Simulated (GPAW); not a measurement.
A computed S K-edge spectrum of one site in a crystal of Nb, P and S, with its zero at a photon energy of about 2457.0 eV (raw 2473.8 eV, less 16.8 eV of added terms; LDA puts this hole about 9 eV below PBE, itself good to a few eV). Method: GPAW, LDA, excited-electron core hole (neutral cell) in a small cell, dipole transitions, broadening that rises with energy.

Energy from the lowest empty level; intensity scaled to a mean of 1 over the first 20 eV:

| E (eV) | intensity |
| --- | --- |
| -2.0 | 0.00 |
| -1.5 | 0.00 |
| -1.0 | 0.00 |
| -0.5 | 0.07 |
| 0.0 | 0.37 |
| 0.5 | 0.65 |
| 1.0 | 1.07 |
| 1.5 | 1.87 |
| 2.0 | 2.13 |
| 2.5 | 1.98 |
| 3.0 | 1.59 |
| 3.5 | 1.06 |
| 4.0 | 0.75 |
| 4.5 | 0.54 |
| 5.0 | 0.45 |
| 5.5 | 0.50 |
| 6.0 | 0.59 |
| 6.5 | 0.67 |
| 7.0 | 0.74 |
| 7.5 | 0.85 |
| 8.0 | 0.97 |
| 8.5 | 1.03 |
| 9.0 | 1.05 |
| 9.5 | 1.09 |
| 10.0 | 1.15 |
| 10.5 | 1.20 |
| 11.0 | 1.19 |
| 11.5 | 1.12 |
| 12.0 | 1.05 |
| 12.5 | 1.00 |
| 13.0 | 0.96 |
| 13.5 | 0.92 |
| 14.0 | 0.87 |
| 14.5 | 0.82 |
| 15.0 | 0.81 |
| 15.5 | 0.83 |
| 16.0 | 0.89 |
| 16.5 | 0.95 |
| 17.0 | 1.00 |
| 17.5 | 1.02 |
| 18.0 | 1.01 |
| 18.5 | 0.98 |
| 19.0 | 0.95 |
| 19.5 | 0.94 |
| 20.0 | 0.94 |
| 20.5 | 0.96 |
| 21.0 | 0.99 |
| 21.5 | 1.02 |
| 22.0 | 1.04 |
| 22.5 | 1.04 |
| 23.0 | 1.02 |
| 23.5 | 1.01 |
| 24.0 | 0.99 |
| 24.5 | 0.97 |
| 25.0 | 0.94 |
| 25.5 | 0.92 |
| 26.0 | 0.90 |
| 26.5 | 0.88 |
| 27.0 | 0.86 |
| 27.5 | 0.85 |
| 28.0 | 0.85 |
| 28.5 | 0.85 |
| 29.0 | 0.85 |
| 29.5 | 0.86 |
| 30.0 | 0.87 |
| 30.5 | 0.88 |
| 31.0 | 0.89 |
| 31.5 | 0.91 |

Q: Which coordination does this site have?

A K edge sees empty p states; the first features are S p mixed into the empty d states of the Nb neighbours, and the broad ones above probably into the cations' higher empty bands. It is atom 3 of NbPS (Immm), with 2 Nb at 2.59 Å and 2 Nb at 2.61 Å (distorted tetrahedral, site symmetry mm2). Its main maxima below 24 eV lie at 1.9 eV (2.14), 10.7 eV (1.20), 17.6 eV (1.02) and 22.2 eV (1.04). A near-edge spectrum doesn't fix the structure by itself; it is matched against candidates. The unit cell's mesh shows no gap over 0.35 eV. That is right for a metallic compound; for a small-gap or correlated insulator it would be the fault of the functional or of the assumed magnetic order, and the hole would be screened too well. The holes are only 5.8 Å apart, so the shape is probably not converged with cell size; no larger cell was run here. The mesh is coarse (0.31 Å⁻¹ between points), so small maxima may be mesh ripples. The structure is a published determination, not relaxed.

What the underlying runs cost (GPAW, LDA, NbPS, cutoff 430 eV), all on 4 MPI ranks of AMD EPYC 9R14 (Zen 4), shared host:

| run | atoms | k-mesh | spectrum's k-mesh | empty bands | core hole | wall time |
| --- | --- | --- | --- | --- | --- | --- |
| SCF | 6 | 9×9×9 | – | – | – | 50 s |
| core-level spectrum | 12 | 3×3×3 | 4×4×4 | 138 | XCH | 61 s |

[Hosts, paths, dates, database ids (printed as entryN), source tags and the programs' standing remarks are cut or masked in the printed files.]

[Lists of maxima count a maximum above −3 eV only where it reaches 4 % of the highest in the window and stands out from its surroundings by 2 % of it (1.5 % where it reaches 55 %); shoulders and weaker maxima are passed over, and of the rest the first, up to two pre-edge ones and the few strongest are named.]
